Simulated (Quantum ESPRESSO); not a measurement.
# BN: the gap against the share of exact exchange, part 2 of 3

How does the gap of BN depend on the share of exact exchange in a hybrid functional?

Quantum ESPRESSO 7.5; DFT PBE, scalar-relativistic, plane waves, PseudoDojo norm-conserving pseudopotentials, table sr-pbe-0.4.1-standard (the session's first sound run).

So far, gap on the ground-state mesh (eV): step 2 (ground state) 4.52.

## Step 3: Hybrid run, α = 0.01

A share α of the semilocal exchange (in the screened form, of its short-range part) is replaced by exact exchange; cell, mesh and files are the same in all hybrid runs, which are listed by α.

This step: DFT HSE-type hybrid, scalar-relativistic, plane waves, PseudoDojo norm-conserving pseudopotentials, table sr-pbe-0.4.1-standard (Quantum ESPRESSO 7.5).

File scf.in:

```
&control
   calculation = 'scf'
   prefix = 'x'
   outdir = './tmp'
   pseudo_dir = './pseudo'
   tprnfor = .false.
   tstress = .false.
/
&system
   ibrav = 0
   nat = 2
   ntyp = 2
   ecutwfc = 84.0
   input_dft = 'hse'
   occupations = 'fixed'
   nbnd = 6
   nqx1 = 4
   nqx2 = 4
   nqx3 = 4
   ecutfock = 126
   exx_fraction = 0.01
/
&electrons
   conv_thr = 1.0d-08
   mixing_beta = 0.7
   electron_maxstep = 100
/
ATOMIC_SPECIES
 B      10.8100  B.upf
 N      14.0070  N.upf
CELL_PARAMETERS angstrom
     0.000000000    1.813001000    1.813001000
     1.813001000    0.000000000    1.813001000
     1.813001000    1.813001000    0.000000000
ATOMIC_POSITIONS crystal
 B      0.000000000   0.000000000   0.000000000
 N      0.250000000   0.250000000   0.250000000
K_POINTS automatic
 8 8 8 0 0 0
```

Command:

```sh
$ OMP_NUM_THREADS=1 mpirun -n 4 pw.x -nk 4 -in scf.in > scf.out
```

Output:

```text
[banner, memory and clock lines left out]
Program PWSCF v.7.5

     IMPORTANT: XC functional enforced from input :
     Exchange-correlation= HSE
                           (   1   4  12   4   0   0   0)
     EXX-fraction              =        0.25
     Any further DFT definition will be discarded
     Please, verify this is what you really want

     EXX fraction changed:   0.01
     Message from routine setup :
     BEWARE: nonlinear core correction is not consistent with hybrid XC
     Message from routine setup:
     using ibrav=0 with symmetry is DISCOURAGED, use correct ibrav instead

     EXX: q-point mesh:     4    4    4
     EXX: setup a grid of 512 q-points centered on each k-point
     (set verbosity='high' to see the list)

     G-vector sticks info

     bravais-lattice index     =            0
     lattice parameter (alat)  =       4.8452  a.u.
     unit-cell volume          =      80.4305 (a.u.)^3
     number of atoms/cell      =            2
     number of atomic types    =            2
     number of electrons       =         8.00
     number of Kohn-Sham states=            6
     kinetic-energy cutoff     =      84.0000  Ry
     charge density cutoff     =     336.0000  Ry
     cutoff for Fock operator  =     126.0000  Ry
     scf convergence threshold =      1.0E-08
     mixing beta               =       0.7000
     number of iterations used =            8  plain     mixing
     Exchange-correlation= HSE
                           (   1   4  12   4   0   0   0)
     EXX-fraction              =        0.01

     celldm(1)=   4.845202  celldm(2)=   0.000000  celldm(3)=   0.000000
     celldm(4)=   0.000000  celldm(5)=   0.000000  celldm(6)=   0.000000

     crystal axes: (cart. coord. in units of alat)
               a(1) = (   0.000000   0.707107   0.707107 )
               a(2) = (   0.707107   0.000000   0.707107 )
               a(3) = (   0.707107   0.707107   0.000000 )

     reciprocal axes: (cart. coord. in units 2 pi/alat)
               b(1) = ( -0.707107  0.707107  0.707107 )
               b(2) = (  0.707107 -0.707107  0.707107 )
               b(3) = (  0.707107  0.707107 -0.707107 )

     PseudoPot. # 1 for B  read from file:
     ./pseudo/B.upf
     Pseudo is Norm-conserving + core correction, Zval =  3.0
     Using radial grid of 1534 points,  4 beta functions with:
                l(1) =   0
                l(2) =   0
                l(3) =   1
                l(4) =   1

     PseudoPot. # 2 for N  read from file:
     ./pseudo/N.upf
     Pseudo is Norm-conserving + core correction, Zval =  5.0
     Using radial grid of 1058 points,  4 beta functions with:
                l(1) =   0
                l(2) =   0
                l(3) =   1
                l(4) =   1

     atomic species   valence    mass     pseudopotential
     B                 3.00    10.81000     B ( 1.00)
     N                 5.00    14.00700     N ( 1.00)

     24 Sym. Ops. (no inversion) found

   Cartesian axes

     site n.     atom                  positions (alat units)
         1        B      tau(   1) = (   0.0000000   0.0000000   0.0000000  )
         2        N      tau(   2) = (   0.3535534   0.3535534   0.3535534  )

     number of k points=    29
                       cart. coord. in units 2pi/alat
        k(    1) = (   0.0000000   0.0000000   0.0000000), wk =   0.0039062
        k(    2) = (   0.0883883   0.0883883  -0.0883883), wk =   0.0312500
        k(    3) = (   0.1767767   0.1767767  -0.1767767), wk =   0.0312500
        k(    4) = (   0.2651650   0.2651650  -0.2651650), wk =   0.0312500
        k(    5) = (  -0.3535534  -0.3535534   0.3535534), wk =   0.0156250
        k(    6) = (   0.1767767   0.0000000   0.0000000), wk =   0.0234375
        k(    7) = (   0.2651650   0.0883883  -0.0883883), wk =   0.0937500
        k(    8) = (   0.3535534   0.1767767  -0.1767767), wk =   0.0937500
        k(    9) = (  -0.2651650  -0.4419417   0.4419417), wk =   0.0937500
        k(   10) = (  -0.1767767  -0.3535534   0.3535534), wk =   0.0937500
        k(   11) = (  -0.0883883  -0.2651650   0.2651650), wk =   0.0937500
        k(   12) = (   0.0000000  -0.1767767   0.1767767), wk =   0.0468750
        k(   13) = (   0.3535534   0.0000000   0.0000000), wk =   0.0234375
        k(   14) = (   0.4419417   0.0883883  -0.0883883), wk =   0.0937500
        k(   15) = (  -0.1767767  -0.5303301   0.5303301), wk =   0.0937500
        k(   16) = (  -0.0883883  -0.4419417   0.4419417), wk =   0.0937500
[...]
k(   22) = (   0.3535534   0.1767767   0.0000000), wk =   0.0937500
        k(   23) = (  -0.2651650  -0.4419417   0.6187184), wk =   0.1875000
        k(   24) = (  -0.1767767  -0.3535534   0.5303301), wk =   0.0937500
        k(   25) = (  -0.1767767  -0.5303301   0.7071068), wk =   0.0937500
        k(   26) = (  -0.0883883  -0.4419417   0.6187184), wk =   0.1875000
        k(   27) = (   0.0000000  -0.3535534   0.5303301), wk =   0.0937500
        k(   28) = (  -0.7071068   0.1767767  -0.0000000), wk =   0.0468750
        k(   29) = (  -0.7071068   0.3535534   0.0000000), wk =   0.0234375

     Dense  grid:     8363 G-vectors     FFT dimensions: (  30,  30,  30)

     EXX: ACE will be initialized later

     Initial potential from superposition of free atoms

     starting charge       7.9997, renormalised to       8.0000
     Starting wfcs are    8 randomized atomic wfcs

     per-process dynamical memory:     9.8 Mb

     Self-consistent Calculation

     iteration #  1     ecut=    84.00 Ry     beta= 0.70
     Davidson diagonalization with overlap
     ethr =  1.00E-02,  avg # of iterations =  3.2

     total energy              =     -26.74403698 Ry
     estimated scf accuracy    <       0.21067037 Ry

     iteration #  2     ecut=    84.00 Ry     beta= 0.70
     Davidson diagonalization with overlap
     ethr =  2.63E-03,  avg # of iterations =  2.0

     total energy              =     -26.79537013 Ry
     estimated scf accuracy    <       0.06261685 Ry

     iteration #  3     ecut=    84.00 Ry     beta= 0.70
     Davidson diagonalization with overlap
     ethr =  7.83E-04,  avg # of iterations =  1.2

     total energy              =     -26.80445175 Ry
     estimated scf accuracy    <       0.00141177 Ry

     iteration #  4     ecut=    84.00 Ry     beta= 0.70
     Davidson diagonalization with overlap
     ethr =  1.76E-05,  avg # of iterations =  5.7

     total energy              =     -26.80524921 Ry
     estimated scf accuracy    <       0.00139339 Ry

     iteration #  5     ecut=    84.00 Ry     beta= 0.70
     Davidson diagonalization with overlap
[...]
k =-0.0884-0.4419 0.6187 (  1050 PWs)   bands (ev):

[...]
k = 0.0000-0.3536 0.5303 (  1054 PWs)   bands (ev):

[...]
k =-0.7071 0.1768-0.0000 (  1046 PWs)   bands (ev):

[...]
k =-0.7071 0.3536 0.0000 (  1048 PWs)   bands (ev):

[...]
highest occupied, lowest unoccupied level (ev):    11.0112   15.5335

!    total energy              =     -26.80559454 Ry
     estimated scf accuracy    <          9.4E-11 Ry

     convergence has been achieved in   9 iterations

     Using ACE for calculation of exact exchange

     EXX grid:     1917 G-vectors     FFT dimensions: (  18,  18,  18)
     ACE projected onto     6 (nbndproj) and applied to     6 (nbnd) bands

     EXX: now go back to refine exchange calculation

     per-process dynamical memory:   299.6 Mb

     Self-consistent Calculation

     iteration #  1     ecut=    84.00 Ry     beta= 0.70
     Davidson diagonalization with overlap
     ethr =  6.46E-10,  avg # of iterations =  5.6

     total energy              =     -26.79429969 Ry
     estimated scf accuracy    <       0.00000088 Ry

     iteration #  2     ecut=    84.00 Ry     beta= 0.70
     Davidson diagonalization with overlap
     ethr =  1.10E-08,  avg # of iterations =  1.0

     total energy              =     -26.79429972 Ry
     estimated scf accuracy    <       0.00000005 Ry

     iteration #  3     ecut=    84.00 Ry     beta= 0.70
     Davidson diagonalization with overlap
     ethr =  5.87E-10,  avg # of iterations =  1.9

     End of self-consistent calculation

          k = 0.0000 0.0000 0.0000 (  1037 PWs)   bands (ev):

[...]
k = 0.0884 0.0884-0.0884 (  1025 PWs)   bands (ev):

[...]
k = 0.1768 0.1768-0.1768 (  1041 PWs)   bands (ev):

[...]
k = 0.2652 0.2652-0.2652 (  1044 PWs)   bands (ev):

[...]
k =-0.3536-0.3536 0.3536 (  1056 PWs)   bands (ev):

[...]
k = 0.1768 0.0000 0.0000 (  1014 PWs)   bands (ev):

[...]
k = 0.2652 0.0884-0.0884 (  1031 PWs)   bands (ev):

[...]
k = 0.3536 0.1768-0.1768 (  1047 PWs)   bands (ev):

[...]
k =-0.2652-0.4419 0.4419 (  1045 PWs)   bands (ev):

[...]
k =-0.1768-0.3536 0.3536 (  1040 PWs)   bands (ev):

[...]
k =-0.0884-0.2652 0.2652 (  1045 PWs)   bands (ev):

[...]
k = 0.0000-0.1768 0.1768 (  1029 PWs)   bands (ev):

[...]
k = 0.3536 0.0000 0.0000 (  1022 PWs)   bands (ev):

[...]
k = 0.4419 0.0884-0.0884 (  1043 PWs)   bands (ev):

[...]
k =-0.1768-0.5303 0.5303 (  1051 PWs)   bands (ev):

[...]
k = 0.0000-0.3536 0.3536 (  1049 PWs)   bands (ev):

[...]
k = 0.5303-0.0000 0.0000 (  1034 PWs)   bands (ev):

[...]
k = 0.0000-0.5303 0.5303 (  1043 PWs)   bands (ev):

[...]
k =-0.7071 0.0000 0.0000 (  1034 PWs)   bands (ev):

[...]
k = 0.3536 0.1768 0.0000 (  1046 PWs)   bands (ev):

[...]
k = 0.0000-0.3536 0.5303 (  1054 PWs)   bands (ev):

[...]
k =-0.7071 0.1768-0.0000 (  1046 PWs)   bands (ev):

[...]
k =-0.7071 0.3536 0.0000 (  1048 PWs)   bands (ev):

[...]
highest occupied, lowest unoccupied level (ev):    10.9801   15.5523

!    total energy              =     -26.79429973 Ry
     estimated scf accuracy    <          2.0E-09 Ry

     convergence has been achieved in   3 iterations

     Using ACE for calculation of exact exchange
     ACE projected onto     6 (nbndproj) and applied to     6 (nbnd) bands

     total energy              =     -26.79429974 Ry
     Harris-Foulkes estimate   =     -26.79429974 Ry
     est. exchange err (dexx)  =       0.00000001 Ry
     - averaged Fock potential =       0.11630496 Ry
     + Fock energy (ACE)       =      -0.05815494 Ry

     EXX: now go back to refine exchange calculation

     per-process dynamical memory:   299.8 Mb

     Self-consistent Calculation

     iteration #  1     ecut=    84.00 Ry     beta= 0.70
     Davidson diagonalization with overlap
     ethr =  5.87E-10,  avg # of iterations =  1.1

     Threshold (ethr) on eigenvalues was too large:
     Diagonalizing with lowered threshold

     Davidson diagonalization with overlap
     ethr =  2.61E-11,  avg # of iterations =  2.0

     End of self-consistent calculation

          k = 0.0000 0.0000 0.0000 (  1037 PWs)   bands (ev):

[...]
k = 0.0884 0.0884-0.0884 (  1025 PWs)   bands (ev):

[...]
k = 0.1768 0.1768-0.1768 (  1041 PWs)   bands (ev):

[...]
k = 0.2652 0.2652-0.2652 (  1044 PWs)   bands (ev):

[...]
k = 0.1768 0.0000 0.0000 (  1014 PWs)   bands (ev):

[...]
k = 0.2652 0.0884-0.0884 (  1031 PWs)   bands (ev):

[...]
k = 0.3536 0.1768-0.1768 (  1047 PWs)   bands (ev):

[...]
k =-0.0884-0.2652 0.2652 (  1045 PWs)   bands (ev):

[...]
k = 0.0000-0.1768 0.1768 (  1029 PWs)   bands (ev):

[...]
k = 0.3536 0.0000 0.0000 (  1022 PWs)   bands (ev):

[...]
k = 0.4419 0.0884-0.0884 (  1043 PWs)   bands (ev):

[...]
k =-0.1768-0.5303 0.5303 (  1051 PWs)   bands (ev):

[...]
k =-0.0884-0.4419 0.4419 (  1056 PWs)   bands (ev):

[...]
k = 0.0000-0.3536 0.3536 (  1049 PWs)   bands (ev):

[...]
k = 0.5303-0.0000 0.0000 (  1034 PWs)   bands (ev):

[...]
k =-0.0884-0.6187 0.6187 (  1047 PWs)   bands (ev):

[...]
k = 0.0000-0.5303 0.5303 (  1043 PWs)   bands (ev):

[...]
k =-0.7071 0.0000 0.0000 (  1034 PWs)   bands (ev):

[...]
k = 0.3536 0.1768 0.0000 (  1046 PWs)   bands (ev):

    -6.8026   5.2968   7.0658   8.9684  19.6182  22.8905

          k =-0.2652-0.4419 0.6187 (  1049 PWs)   bands (ev):

    -5.2954   2.7909   6.2502   8.0490  20.4452  22.4064

          k =-0.1768-0.3536 0.5303 (  1058 PWs)   bands (ev):

    -4.3186   1.3303   6.1747   7.5512  20.6594  22.2014

          k =-0.1768-0.5303 0.7071 (  1051 PWs)   bands (ev):

    -4.7942   3.5011   5.7326   6.4842  18.2209  22.4078

          k =-0.0884-0.4419 0.6187 (  1050 PWs)   bands (ev):

    -3.7399   2.5932   4.4353   6.1328  19.3901  23.9594

          k = 0.0000-0.3536 0.5303 (  1054 PWs)   bands (ev):

    -4.0547   2.7339   4.1790   6.8914  20.4275  23.1878

          k =-0.7071 0.1768-0.0000 (  1046 PWs)   bands (ev):

    -3.5105   2.5102   5.2475   5.3025  17.5910  21.9723

          k =-0.7071 0.3536 0.0000 (  1048 PWs)   bands (ev):

    -3.3518   3.4077   4.0636   4.5219  20.6496  24.2972

     highest occupied, lowest unoccupied level (ev):    10.9798   15.5524

!    total energy              =     -26.79429974 Ry
     estimated scf accuracy    <          2.8E-09 Ry

     convergence has been achieved in   1 iterations

     Using ACE for calculation of exact exchange
     ACE projected onto     6 (nbndproj) and applied to     6 (nbnd) bands

!!   total energy              =     -26.79429974 Ry
     Harris-Foulkes estimate   =     -26.79429974 Ry
     est. exchange err (dexx)  =          4.3E-11 Ry
     - averaged Fock potential =       0.11631037 Ry
     + Fock energy (ACE)       =      -0.05815543 Ry

     EXX self-consistency reached

     XML data file, charge density, pseudopotentials, collected wavefunctions
```

The job ended after 13 s (4 MPI ranks of Arm Neoverse V1, shared host; peak memory 0.32 GiB).

Numbers from this step:

| Quantity | Value |
| --- | --- |
| free energy | -364.5550 eV |
| energy per atom | -182.2775 eV |
| gap on the mesh of this run | 4.573 eV |

At α = 0.01 the gap is 4.573 eV.

## Step 4: Hybrid run, α = 0.05

Against step 3, at the same geometry, the exact exchange changes.

scf.in: that of step 3 with these lines changed.

```diff
@@ -20,3 +20,3 @@
    ecutfock = 126
-   exx_fraction = 0.01
+   exx_fraction = 0.05
 /
```

Output:

```text
[banner, memory and clock lines left out]
Program PWSCF v.7.5

     IMPORTANT: XC functional enforced from input :
     Exchange-correlation= HSE
                           (   1   4  12   4   0   0   0)
     EXX-fraction              =        0.25
     Any further DFT definition will be discarded
     Please, verify this is what you really want

     EXX fraction changed:   0.05
     Message from routine setup :
     BEWARE: nonlinear core correction is not consistent with hybrid XC
[...]
estimated scf accuracy    <          4.5E-09 Ry

     convergence has been achieved in   1 iterations

     Using ACE for calculation of exact exchange
     ACE projected onto     6 (nbndproj) and applied to     6 (nbnd) bands

!!   total energy              =     -26.74921809 Ry
     Harris-Foulkes estimate   =     -26.74921809 Ry
     est. exchange err (dexx)  =          7.8E-10 Ry
     - averaged Fock potential =       0.58175566 Ry
     + Fock energy (ACE)       =      -0.29087852 Ry

     EXX self-consistency reached

     XML data file, charge density, pseudopotentials, collected wavefunctions
```

It took 13 s on 4 MPI ranks; peak memory 0.32 GiB.

At α = 0.05 the gap is 4.774 eV, +201 meV from α = 0.01.

## Step 5: Hybrid run, α = 0.1

The geometry of step 4 again, with the exact exchange changed.

scf.in: that of step 4 with these lines changed.

```diff
@@ -20,3 +20,3 @@
    ecutfock = 126
-   exx_fraction = 0.05
+   exx_fraction = 0.1
 /
```

Output:

```text
[banner, memory and clock lines left out]
Program PWSCF v.7.5

     IMPORTANT: XC functional enforced from input :
     Exchange-correlation= HSE
                           (   1   4  12   4   0   0   0)
     EXX-fraction              =        0.25
     Any further DFT definition will be discarded
     Please, verify this is what you really want

     EXX fraction changed:   0.10
     Message from routine setup :
     BEWARE: nonlinear core correction is not consistent with hybrid XC
[...]
estimated scf accuracy    <          5.2E-11 Ry

     convergence has been achieved in   1 iterations

     Using ACE for calculation of exact exchange
     ACE projected onto     6 (nbndproj) and applied to     6 (nbnd) bands

!!   total energy              =     -26.69308279 Ry
     Harris-Foulkes estimate   =     -26.69308279 Ry
     est. exchange err (dexx)  =          3.9E-10 Ry
     - averaged Fock potential =       1.16402433 Ry
     + Fock energy (ACE)       =      -0.58201255 Ry

     EXX self-consistency reached

     XML data file, charge density, pseudopotentials, collected wavefunctions
```

The job ended after 17 s (4 MPI ranks; peak memory 0.32 GiB; 67 s of CPU time).

At α = 0.1 the gap is 5.028 eV, +254 meV from α = 0.05.

## Step 6: Hybrid run, α = 0.15

Against step 5, at the same geometry, the exact exchange changes.

scf.in: that of step 5 with these lines changed.

```diff
@@ -20,3 +20,3 @@
    ecutfock = 126
-   exx_fraction = 0.1
+   exx_fraction = 0.15
 /
```

Output:

```text
[banner, memory and clock lines left out]
Program PWSCF v.7.5

     IMPORTANT: XC functional enforced from input :
     Exchange-correlation= HSE
                           (   1   4  12   4   0   0   0)
     EXX-fraction              =        0.25
     Any further DFT definition will be discarded
     Please, verify this is what you really want

     EXX fraction changed:   0.15
     Message from routine setup :
     BEWARE: nonlinear core correction is not consistent with hybrid XC
[...]
estimated scf accuracy    <          8.2E-10 Ry

     convergence has been achieved in   1 iterations

     Using ACE for calculation of exact exchange
     ACE projected onto     6 (nbndproj) and applied to     6 (nbnd) bands

!!   total energy              =     -26.63718425 Ry
     Harris-Foulkes estimate   =     -26.63718425 Ry
     est. exchange err (dexx)  =          2.2E-09 Ry
     - averaged Fock potential =       1.74678175 Ry
     + Fock energy (ACE)       =      -0.87339339 Ry

     EXX self-consistency reached

     XML data file, charge density, pseudopotentials, collected wavefunctions
```

It took 17 s on 4 MPI ranks; peak memory 0.32 GiB.

At α = 0.15 the gap is 5.284 eV, +256 meV from α = 0.1.

## Step 7: Hybrid run, α = 0.2

Against step 6, at the same geometry, the exact exchange changes.

scf.in: that of step 6 with these lines changed.

```diff
@@ -20,3 +20,3 @@
    ecutfock = 126
-   exx_fraction = 0.15
+   exx_fraction = 0.2
 /
```

Output:

```text
[banner, memory and clock lines left out]
Program PWSCF v.7.5

     IMPORTANT: XC functional enforced from input :
     Exchange-correlation= HSE
                           (   1   4  12   4   0   0   0)
     EXX-fraction              =        0.25
     Any further DFT definition will be discarded
     Please, verify this is what you really want

     EXX fraction changed:   0.20
     Message from routine setup :
     BEWARE: nonlinear core correction is not consistent with hybrid XC
[...]
estimated scf accuracy    <          5.4E-09 Ry

     convergence has been achieved in   1 iterations

     Using ACE for calculation of exact exchange
     ACE projected onto     6 (nbndproj) and applied to     6 (nbnd) bands

!!   total energy              =     -26.58151819 Ry
     Harris-Foulkes estimate   =     -26.58151820 Ry
     est. exchange err (dexx)  =          7.2E-09 Ry
     - averaged Fock potential =       2.33001413 Ry
     + Fock energy (ACE)       =      -1.16501567 Ry

     EXX self-consistency reached

     XML data file, charge density, pseudopotentials, collected wavefunctions
```

It took 17 s on 4 MPI ranks; peak memory 0.32 GiB.

At α = 0.2 the gap is 5.543 eV, +259 meV from α = 0.15.

[end of part 2 of 3]

[Launcher and loader lines and one remark on files are left out of these logs.]

[Logs are printed without paths, hosts, clocks, repeated set-up lines and the standing remarks that a program may print on its own settings, such as how far it seeks lower states.]

[Hosts, paths, dates, database ids (printed as entryN), source tags and the programs' standing remarks are cut or masked in the printed files.]
